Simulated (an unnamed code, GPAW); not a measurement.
# Optical response of a layer of GeS (model structure), part 2 of 2

Wanted: the polarisability per area and the absorbance of a GeS (model structure) sheet. The cell was made here by substitution or stacking, whether or not such a phase is known. The cell is first relaxed with the unnamed code.

GPAW 26.7.0; DFT, revPBE, plane-wave PAW (GPAW data sets), scalar-relativistic, RPA, optical limit.

So far: Set-up; Relaxation.

### 3. Ground state

The self-consistent density comes first; it also tells whether there is a gap, which decides the occupations and the need for a Drude term.

This step: DFT, revPBE, plane-wave PAW (GPAW data sets), scalar-relativistic, ground state (GPAW 26.7.0).

The cell differs from the one that the last finished run ended in (c 29.054 → 18.784 Å).

gs.py reads:

```python
from ase import Atoms
from ase.dft.bandgap import bandgap
from gpaw import GPAW, PW, FermiDirac

atoms = Atoms(['Ge', 'Ge', 'S', 'S'],
              cell=[[4.829478351800, 0.000000000000, 0.000000000000],
                    [0.000000000000, 3.619031646600, 0.000000000000],
                    [0.000000000000, 0.000000000000, 18.783820000000]],
              scaled_positions=[[0.864479811200, 0.000000000000, 0.569271988400],
                                [0.364479811200, 0.500000000000, 0.430728011600],
                                [0.026520188800, 1.000000000000, 0.445696830200],
                                [0.526520188800, 0.500000000000, 0.554303169800]],
              pbc=[True, True, False])
atoms.calc = GPAW(mode=PW(450), xc='revPBE', kpts={'size': (5, 6, 1), 'gamma': True},
                  occupations=FermiDirac(0.05), maxiter=150, txt='gs.txt')
print('energy (eV)', atoms.get_potential_energy())
print('Fermi level (eV)', atoms.calc.get_fermi_level())
print('valence electrons', atoms.calc.get_number_of_electrons())
print('gap (eV)', bandgap(atoms.calc, output=None)[0])
print('direct gap (eV)', bandgap(atoms.calc, direct=True, output=None)[0])
atoms.calc.write('gs.gpw')
```

On the command line:

```sh
OMP_NUM_THREADS=1 python gs.py
```

Numbers of over 12 decimals in the logs are rounded to 6 here.

Output:

```text
__  _  _
 | _ |_)|_||  |
 |__||  | ||/\| - 26.7.0

Versions:
  Python: 3.12.14
  ASE:    3.29.0
  Numpy:  2.5.5
  Scipy:  1.18.1
  Libxc:  7.0.0

Input parameters:
  mode=PW(ecut=450.000000),
  kpts=MonkhorstPack(size=(5, 6, 1), gamma=True),
  maxiter=150,
  occupations=Occupations(name='fermi-dirac', width=0.05, fixmagmom=False),
  xc=XC(name='revPBE')

Diagonalizing LCAO Hamiltonian
Converting LCAO to pw mode
   .-----------.
  /|           |
 * |           |
 | |           |
 | |           |
 | |           |
 | |           |
 | |           |
 | |           |
 | |           |
 | |           |
 | |    S      |
 | |       Ge  |
 | |           |
 | |  Ge       |
 S |           |
 | |           |
 | |           |
 | |           |
 | |           |
 | |           |
 | |           |
 | |           |
 | .-----------.
 |/           /
 *-----------*

Atoms  # Å, Bohr magnetons
|   | symbol |        x |        y |         z |    initial magnetic moments |
| 0 |     Ge | 4.174987 | 0.000000 | 10.693103 | ( 0.0000,  0.0000,  0.0000) |
| 1 |     Ge | 1.760247 | 1.809516 |  8.090717 | ( 0.0000,  0.0000,  0.0000) |
| 2 |      S | 0.128079 | 3.619032 |  8.371889 | ( 0.0000,  0.0000,  0.0000) |
| 3 |      S | 2.542818 | 1.809516 | 10.411931 | ( 0.0000,  0.0000,  0.0000) |

Unit cell  # Å
| periodic |        x |        y |         z |   lengths |    angles |
|      yes | 4.829478 | 0.000000 |  0.000000 |  4.829478 | 90.000000 |
|      yes | 0.000000 | 3.619032 |  0.000000 |  3.619032 | 90.000000 |
|       no | 0.000000 | 0.000000 | 18.783820 | 18.783820 | 90.000000 |

Number of symmetries: 2
Symmetry operations  # r_c * U_cc + t_c -> r_c
|   | kind |            matrix            |
| 0 |  E   |  1, 0, 0,  0, 1, 0,  0, 0, 1 |
| 1 |  σ   |  1, 0, 0,  0,-1, 0,  0, 0, 1 |

BZ-sampling:
  Number of BZ points: 30
  Number of IBZ points: 12

  Monkhorst-Pack size: [5, 6, 1]
  Monkhorst-Pack shift: [0.0, 0.083333, 0.0]

K-points  # in reciprocal-cell coordinates
|     |                                coordinates |     weight |
|   0 | (  0.00000000,   0.00000000,   0.00000000) | 0.03333333 |
|   1 | (  0.00000000,   0.16666667,   0.00000000) | 0.06666667 |
|   2 | (  0.00000000,   0.33333333,   0.00000000) | 0.06666667 |
|   3 | (  0.00000000,   0.50000000,   0.00000000) | 0.03333333 |
|   4 | (  0.20000000,   0.00000000,   0.00000000) | 0.06666667 |
|   5 | (  0.20000000,   0.16666667,   0.00000000) | 0.13333333 |
|   6 | (  0.20000000,   0.33333333,   0.00000000) | 0.13333333 |
|   7 | (  0.20000000,   0.50000000,   0.00000000) | 0.06666667 |
|   8 | (  0.40000000,   0.00000000,   0.00000000) | 0.06666667 |
|   9 | (  0.40000000,   0.16666667,   0.00000000) | 0.13333333 |
| ... |                                            |            |
|  11 | (  0.40000000,   0.50000000,   0.00000000) | 0.06666667 |

Plane wave coefficients: 7154
Cutoff: 450.000000 eV

Spin-components: 1 (collinear spins)
Bands:           16
Projectors:      20
Spin-degeneracy: 2
Datatype:        complex128

Parallelization:
  kpt:    1
  domain: 1
  band:   1

Density:
  Valence electrons: 20.0
  Components: 1
  Grid points: [24 18 96]
  Charge: 0.0  # |e|

Potential:
  Grid points: [24 18 96]

species:
  Ge:
    name:    Germanium
    id:
    Z:       32.0
    valence: 4
    core:    28
    charge:  0.0  # [|e|]
    compensation charges:
      type: gauss
      rc: 0.32  # [Å]
      lmax: 2
    cutoffs:
      filter: 1.77  # [Å]
      core: 3.42  # [Å]
    projectors
    | kind |    occ | energy [eV] | rcut [Å] |
    |   4s |  2.000 |     -11.662 |    1.005 |
    |   4p |  2.000 |      -3.852 |    1.005 |
    |    s |        |      15.549 |    1.005 |
    |    p |        |      23.359 |    1.005 |
    |    d |        |       0.000 |    1.005 |

    Using partial waves for Ge as LCAO basis

  S:
    name:    Sulfur
    id:
    Z:       16.0
    valence: 6
    core:    10
    charge:  0.0  # [|e|]
    compensation charges:
      type: gauss
      rc: 0.24  # [Å]
      lmax: 2
    cutoffs:
      filter: 1.77  # [Å]
      core: 1.66  # [Å]
    projectors
    | kind |    occ | energy [eV] | rcut [Å] |
    |   3s |  2.000 |     -17.230 |    0.974 |
    |   3p |  4.000 |      -6.978 |    0.979 |
    |    s |        |       9.981 |    0.974 |
    |    p |        |      20.234 |    0.979 |
    |    d |        |       0.000 |    0.900 |

    Using partial waves for S as LCAO basis

Reference energy: -135924.801795  # eV

eigensolver:
  PPCG
  Converge bands: occupied
  niter=2

density mixing:
  MSR1-Mixer
  Pratt-step length: 0.05
  Maximum mixing coefficient: 0.75
  Old densities: 10
  SVD Regularization: 0.005
  Good broyden scale: 1.0
  Trust region scale: 1.0
  Backstep threshold: 4.0
  History deletion threshold: 6.0
  Fourier metric: weight=20.0, sigma=0.015

occupation numbers:
  Fermi-Dirac:
    width: 0.0500  # eV

poisson solver:
  ecut: 3600.000000  # eV

xc functional:
  name: revPBE with 2 nearest neighbor stencil

convergence criteria:
- Maximum [total energy] change in last 3 cyles: 0.0005 eV / valence electron
- Maximum integral of absolute [dens]ity change: 0.0001 electrons / valence electron
- Maximum integral of absolute [eigenst]ate change: 4e-08 eV^2 / valence electron
maximum number of iterations: 150

SCF iterations
|iter     |      energy | eigst |  dens |
|iter:   1||  -17.591523 | -0.26 |       |
|iter:   2||  -17.499718 | -1.73 | -0.94 |
|iter:   3||  -17.167915 | -1.89 | -0.99 |
|iter:   4||  -17.165355 | -2.90 | -1.45 |
|iter:   5||  -17.165728c| -3.55 | -1.92 |
|iter:   6||  -17.165666c| -4.34 | -2.56 |
|iter:   7||  -17.165690c| -5.42 | -3.05 |
|iter:   8||  -17.165695c| -6.29 | -3.53 |
|iter:   9||  -17.165695c| -7.34 | -4.41c|
|iter:  10||  -17.165695c| -7.64c| -4.85c|

Converged in 10 steps
Energy contributions relative to reference atoms: (reference = -135924.801795)

Energy contributions:
  Kinetic:          21.690284
  Coulomb:         -23.421084
  Zero:              0.109731
  External:          0.000000
  Xc:              -15.544627
  Entropy:          -0.000000
  Spinorbit:         0.000000
  ----------------------------
  Free energy:     -17.165695
  Extrapolated:    -17.165695

dipole moment: (-8.664559, -0.219406, 0.001166)  # |e|*Ang

Fermi level: -1.490
Eigenvalues  # (at kpt = [0.000, 0.000, 0.000])
| band index |      eig [eV] | occ [0-2] |
|          0 |       -16.172 |     2.000 |
|        ... |               |           |
|          2 |       -10.168 |     2.000 |
|          3 |        -7.394 |     2.000 |
|          4 |        -6.511 |     2.000 |
|          5 |        -5.572 |     2.000 |
|          6 |        -4.955 |     2.000 |
|          7 |        -3.790 |     2.000 |
|          8 |        -3.594 |     2.000 |
|          9 |        -2.453 |     2.000 |
|         10 |        -0.461 |     0.000 |
|         11 |         0.507 |     0.000 |
|         12 |         0.862 |     0.000 |
|         13 |         1.822 |     0.000 |
|         14 |         1.984 |     0.000 |
|         15 |         2.515 |     0.000 |

Gap: 1.989 eV
Transition (v -> c):
  (s=0, k=0, n=9, [0.00, 0.00, 0.00]) -> (s=0, k=2, n=10, [0.00, 0.33, 0.00])
Direct/indirect transitions are different
Direct gap: 1.992 eV
Transition at: (s=0, k=0, n=9, [0.00, 0.00, 0.00])
vacuum-level: 2.666  # V

--- standard output ---
energy (eV) -17.165695
Fermi level (eV) -1.489537
valence electrons 20.0
gap (eV) 1.989091
direct gap (eV) 1.991517
```

This step gave:

| Item | Value |
| --- | --- |
| energy | -17.17 eV |
| Fermi energy | -1.490 eV |
| gap on the k-mesh | 1.989 eV |
| direct gap on the mesh | 1.992 eV |
| electrons | 20 |

There is a gap, 1.99 eV on this mesh (points off the mesh can give less), so no carriers' term is needed.

### 4. Bands for the response

At the fixed density, many empty bands are solved on the mesh of the response, since the spectrum sums over them.

This step: DFT, revPBE, plane-wave PAW (GPAW data sets), scalar-relativistic, bands at fixed density (GPAW 26.7.0).

nscf.py reads:

```python
from ase.dft.bandgap import bandgap
from gpaw import GPAW, FermiDirac

calc = GPAW('gs.gpw').fixed_density(kpts={'size': (12, 16, 1), 'gamma': True}, nbands=67, convergence={'bands': 61},
                                    occupations=FermiDirac(0.001), txt='nscf.txt')
print('gap (eV)', bandgap(calc, output=None)[0])
print('direct gap (eV)', bandgap(calc, direct=True, output=None)[0])
print('top band over the Fermi level (eV)', min(calc.get_eigenvalues(kpt=k)[60] for k in range(len(calc.get_ibz_k_points()))) - calc.get_fermi_level())
calc.write('full.gpw', mode='all')
```

On the command line:

```sh
OMP_NUM_THREADS=1 python nscf.py
```

Output:

```text
Diagonalizing LCAO Hamiltonian
Converting LCAO to pw mode
convergence criteria:
- Maximum integral of absolute [eigenst]ate change: 4e-08 eV^2 / valence electron
maximum number of iterations: 150

SCF iterations
|iter     |      energy | eigst |  dens |
|iter:   1||             | +3.74 |       |
|iter:   2||             | +2.36 |       |
|iter:   3||             | +1.33 |       |
|iter:   4||             | +0.10 |       |
|iter:   5||             | -0.90 |       |
|iter:   6||             | -1.71 |       |
|iter:   7||             | -2.39 |       |
|iter:   8||             | -3.07 |       |
|iter:   9||             | -3.69 |       |
|iter:  10||             | -4.33 |       |
|iter:  11||             | -4.92 |       |
|iter:  12||             | -5.53 |       |
|iter:  13||             | -6.08 |       |
|iter:  14||             | -6.59 |       |
|iter:  15||             | -7.03 |       |
|iter:  16||             | -7.37 |       |
|iter:  17||             | -7.65c|       |
SCF steps: 17
  __  _  _
 | _ |_)|_||  |
 |__||  | ||/\| - 26.7.0

Versions:
  Python: 3.12.14
  ASE:    3.29.0
  Numpy:  2.5.5
  Scipy:  1.18.1
  Libxc:  7.0.0

Input parameters:
  mode=PW(ecut=450.000000),
  convergence={'bands': 61},
  gpts=array([24, 18, 96]),
  kpts=MonkhorstPack(size=(12, 16, 1), gamma=True),
  maxiter=150,
  nbands=67,
  occupations=Occupations(name='fermi-dirac', width=0.001, fixmagmom=False),
  parallel={},
  xc=XC(name='revPBE')

--- standard output ---
gap (eV) 1.952539
direct gap (eV) 1.991517
top band over the Fermi level (eV) 16.144284
```

Numbers from this step:

| Quantity | Value |
| --- | --- |
| gap on the k-mesh | 1.953 eV |

### 5. Dielectric function, RPA

Local fields let the induced charge screen the field inside the cell, which as a rule lowers ε, most along directions where the density is uneven.

This step: DFT, revPBE, plane-wave PAW (GPAW data sets), scalar-relativistic, RPA, optical limit (GPAW 26.7.0).

df.py reads:

```python
from gpaw.response.df import DielectricFunction

df = DielectricFunction('full.gpw', frequencies={'type': 'nonlinear', 'domega0': 0.03, 'omega2': 8},
                        ecut=50,
                        eta=0.1,
                        nbands=61,
                        truncation='2D',
                        txt='df.txt')
for direction in ['x', 'y', 'z']:
    df.get_polarizability(xc='RPA', direction=direction, filename=f'df_{direction}.csv')
```

On the command line:

```sh
OMP_NUM_THREADS=1 python df.py
```

Output:

```text
Using integrator: PointIntegrator
NonLinearFrequencyDescriptor(from 0.000 to 32.540 eV, 405 points)
Nonperiodic BCs:  [False False  True]
Using integrator: PointIntegrator
NonLinearFrequencyDescriptor(from 0.000 to 32.540 eV, 405 points)
Nonperiodic BCs:  [False False  True]

Calculating chi0 body with:
    Ground state adapter containing:
    Number of spins: 1
    Number of kpoints: 192
    Number of irreducible kpoints: 63
    Number of completely occupied states: 10
    Number of partially occupied states: 10

    Linear response parametrization:
    q_c: [0.0, 0.0, 0.0]
    Number of frequency points: 405
    Planewave cutoff: 50.0
    Number of bands: 61
    Number of planewaves: 257
    Broadening (eta): 0.1

Integrating chi0 body.

Symmetries of q_c:
    Direct symmetries (Uq -> q): 2
    Indirect symmetries (TUq -> q): 2
In total 4 allowed symmetries.

63 groups of equivalent kpoints. 67.1875% reduction.

Integral kind: spectral function

Calculating chi0 optical extensions with:
    Ground state adapter containing:
    Number of spins: 1
    Number of kpoints: 192
    Number of irreducible kpoints: 63
    Number of completely occupied states: 10
    Number of partially occupied states: 10

    Linear response parametrization:
    Number of frequency points: 405
    Planewave cutoff: 50.0
    Number of bands: 61
    Number of planewaves: 257
    Broadening (eta): 0.1
Integrating chi0 head and wings.

Symmetries of q_c:
    Direct symmetries (Uq -> q): 2
    Indirect symmetries (TUq -> q): 2
In total 4 allowed symmetries.

63 groups of equivalent kpoints. 67.1875% reduction.

Integral kind: spectral function wings
```

Numbers from this step:

| Quantity | Value |
| --- | --- |
| static polarisability along x | 2.850 Å |
| strongest absorbance peak | 5.003 eV |
| peak absorbance | 12.49 % |

Some rows of df_x.csv (energy; Re and Im without local fields; Re and Im with them):

```text
0.000000, 3.605465, -0.000000, 2.850419, -0.000000
0.460735, 3.658239, 0.023575, 2.892271, 0.018722
0.943989, 3.846019, 0.057322, 3.041987, 0.045915
1.451455, 4.291683, 0.134570, 3.402363, 0.109968
1.984998, 5.453496, 1.082701, 4.379263, 0.912231
2.546682, 5.669601, 2.144846, 4.260850, 1.867018
3.138794, 3.504951, 3.619141, 2.120667, 2.947290
3.763875, 3.175791, 4.570314, 2.411491, 3.177681
4.424758, 2.871507, 6.766240, 2.387690, 4.182578
5.124608, -1.373107, 4.913946, -0.282301, 4.124027
5.866977, -1.714342, 3.766777, -0.604019, 2.899104
6.655862, -1.598866, 2.862467, -0.593276, 2.477464
7.495775, -1.524601, 1.593105, -1.059299, 1.699345
8.391833, -0.796612, 1.164831, -0.530186, 0.871141
9.349861, -1.202961, 1.165462, -0.812410, 1.169694
10.376517, -0.845403, 1.056037, -0.606093, 0.788029
11.479449, -1.150302, 0.883056, -0.517523, 0.842809
12.667487, -0.974617, 0.384768, -0.702101, 0.697251
13.950874, -0.733169, 0.219608, -0.698665, 0.426761
15.341572, -0.569668, 0.210402, -0.514028, 0.271109
```

The absorbance of the free sheet has structure finer than the step of the table below, so its rows give means over 0.5 eV, whole bins alone (the curve runs from 0 to 16.1 eV). Peaks (eV: height): E ∥ x 2.90: 6.30, 4.61: 12.1, 4.98: 12.4, 6.76: 9.85, 9.15: 7.96; E ∥ y 4.61: 19.3.

Values under the direct gap are tails of Lorentzian lines. The absorbance of the free sheet by photon energy; means over each step:

| photon energy (eV) | E ∥ x (%) | E ∥ y (%) |
| --- | --- | --- |
| 0.5 | 0.00726 | 0.00533 |
| 1.0 | 0.0340 | 0.0223 |
| 1.5 | 0.132 | 0.0603 |
| 2.0 | 1.23 | 0.155 |
| 2.5 | 3.04 | 0.551 |
| 3.0 | 5.65 | 3.85 |
| 3.5 | 5.57 | 7.59 |
| 4.0 | 7.13 | 11.9 |
| 4.5 | 10.7 | 17.6 |
| 5.0 | 11.4 | 15.0 |
| 5.5 | 9.77 | 14.4 |
| 6.0 | 9.65 | 11.8 |
| 6.5 | 8.93 | 8.44 |
| 7.0 | 8.24 | 6.64 |
| 7.5 | 7.45 | 6.25 |
| 8.0 | 5.03 | 5.96 |
| 8.5 | 4.65 | 5.23 |
| 9.0 | 7.13 | 5.05 |
| 9.5 | 6.19 | 4.91 |
| 10.0 | 5.68 | 5.22 |
| 10.5 | 5.03 | 4.72 |
| 11.0 | 5.34 | 4.80 |
| 11.5 | 5.72 | 4.22 |
| 12.0 | 6.23 | 3.64 |
| 12.5 | 5.82 | 3.55 |
| 13.0 | 5.07 | 3.05 |
| 13.5 | 4.60 | 3.15 |
| 14.0 | 3.57 | 2.87 |
| 14.5 | 3.01 | 2.40 |
| 15.0 | 2.65 | 2.06 |
| 15.5 | 2.49 | 1.86 |

The Im polarisability per area has structure finer than the step of the table below, so its rows give means over 0.5 eV, whole bins alone (the curve runs from 0 to 16.1 eV). Peaks (eV: height): E ∥ x 2.90: 3.65, 3.76: 3.18, 4.56: 4.74, 4.98: 4.50, 9.15: 1.49; E ∥ y 4.61: 8.28.

Values under the direct gap are tails of Lorentzian lines. Im polarisability per area against photon energy; means over each step:

| photon energy (eV) | E ∥ x (Å) | E ∥ y (Å) | E ∥ z (Å) |
| --- | --- | --- | --- |
| 0.5 | 0.0208 | 0.0154 | 2.4e-4 |
| 1.0 | 0.0516 | 0.0341 | 5.1e-4 |
| 1.5 | 0.134 | 0.0622 | 8.3e-4 |
| 2.0 | 0.946 | 0.120 | 0.00130 |
| 2.5 | 1.96 | 0.341 | 0.00234 |
| 3.0 | 3.15 | 2.08 | 0.0114 |
| 3.5 | 2.64 | 3.70 | 0.0285 |
| 4.0 | 3.02 | 5.36 | 0.0267 |
| 4.5 | 4.20 | 7.57 | 0.0328 |
| 5.0 | 4.07 | 5.60 | 0.0386 |
| 5.5 | 3.10 | 4.85 | 0.0436 |
| 6.0 | 2.81 | 3.56 | 0.0509 |
| 6.5 | 2.38 | 2.24 | 0.0732 |
| 7.0 | 2.03 | 1.60 | 0.0725 |
| 7.5 | 1.69 | 1.40 | 0.0686 |
| 8.0 | 1.04 | 1.25 | 0.0757 |
| 8.5 | 0.900 | 1.02 | 0.140 |
| 9.0 | 1.34 | 0.931 | 0.199 |
| 9.5 | 1.10 | 0.854 | 0.187 |
| 10.0 | 0.947 | 0.867 | 0.179 |
| 10.5 | 0.794 | 0.741 | 0.181 |
| 11.0 | 0.807 | 0.721 | 0.198 |
| 11.5 | 0.830 | 0.603 | 0.221 |
| 12.0 | 0.870 | 0.495 | 0.216 |
| 12.5 | 0.778 | 0.463 | 0.208 |
| 13.0 | 0.647 | 0.380 | 0.225 |
| 13.5 | 0.562 | 0.378 | 0.283 |
| 14.0 | 0.416 | 0.333 | 0.360 |
| 14.5 | 0.337 | 0.266 | 0.399 |
| 15.0 | 0.285 | 0.221 | 0.457 |
| 15.5 | 0.259 | 0.193 | 0.532 |

The Re polarisability per area by photon energy:

| photon energy (eV) | E ∥ x (Å) | E ∥ y (Å) | E ∥ z (Å) |
| --- | --- | --- | --- |
| 0.0 | 2.85 | 3.03 | 0.359 |
| 0.5 | 2.90 | 3.07 | 0.360 |
| 1.0 | 3.07 | 3.19 | 0.362 |
| 1.5 | 3.46 | 3.42 | 0.365 |
| 2.0 | 4.36 | 3.84 | 0.370 |
| 2.5 | 4.09 | 4.68 | 0.378 |
| 3.0 | 2.77 | 5.97 | 0.395 |
| 3.5 | 2.65 | 5.15 | 0.391 |
| 4.0 | 2.62 | 4.16 | 0.388 |
| 4.5 | 2.07 | 2.35 | 0.397 |
| 5.0 | 0.447 | -1.05 | 0.405 |
| 5.5 | -0.128 | -1.31 | 0.417 |
| 6.0 | -0.570 | -2.59 | 0.431 |
| 6.5 | -0.530 | -2.10 | 0.428 |
| 7.0 | -0.953 | -1.71 | 0.430 |
| 7.5 | -1.06 | -1.25 | 0.450 |
| 8.0 | -0.986 | -1.28 | 0.479 |
| 8.5 | -0.477 | -1.09 | 0.538 |
| 9.0 | -0.322 | -1.03 | 0.460 |
| 9.5 | -0.697 | -0.823 | 0.429 |
| 10.0 | -0.584 | -0.788 | 0.446 |
| 10.5 | -0.567 | -0.811 | 0.451 |
| 11.0 | -0.471 | -0.797 | 0.472 |
| 11.5 | -0.517 | -0.803 | 0.465 |
| 12.0 | -0.554 | -0.730 | 0.462 |
| 12.5 | -0.696 | -0.764 | 0.489 |
| 13.0 | -0.685 | -0.633 | 0.528 |
| 13.5 | -0.706 | -0.586 | 0.600 |
| 14.0 | -0.694 | -0.638 | 0.582 |
| 14.5 | -0.603 | -0.563 | 0.594 |
| 15.0 | -0.541 | -0.516 | 0.595 |
| 15.5 | -0.499 | -0.469 | 0.608 |
| 16.0 | -0.453 | -0.410 | 0.609 |

### 6. Summary of results

* static polarisability along x: 2.85 Å
* strongest absorbance peak: 5.00 eV
* peak absorbance: 12.5 %

In words: At this level (revPBE, RPA) the GeS sheet has a static in-plane polarisability of 2.85 Å and absorbs 2.5 % of green light at normal incidence (E ∥ x). In the base run the highest peak of the absorbance is 12.5 % of normally incident light, at 5.00 eV (E ∥ x, up to 16 eV). On the mesh the gap is 1.95 eV and the least direct gap 1.99 eV. Excitons and phonon-assisted transitions are missing; revPBE gaps are as a rule too small, which pulls the onset down and the polarisability up. The sum runs over mesh points, so small or evenly spaced maxima can still be ripples of the mesh. The curves end at 16 eV, about where the summed bands run out. GPAW gives the polarisability directly, with the Coulomb interaction cut off across the sheet. Besides steps told in other documents, this task had 1 step that the program refused or didn't finish; those not told in a step above aren't shown.

[Machine, clock and banner lines and Python warnings are left out of the logs.]

[Logs are printed without paths, hosts, clocks, repeated set-up lines and the standing remarks that a program may print on its own settings, such as how far it seeks lower states.]

[Hosts, paths, dates, database ids (printed as entryN), source tags and the programs' standing remarks are cut or masked in the printed files.]
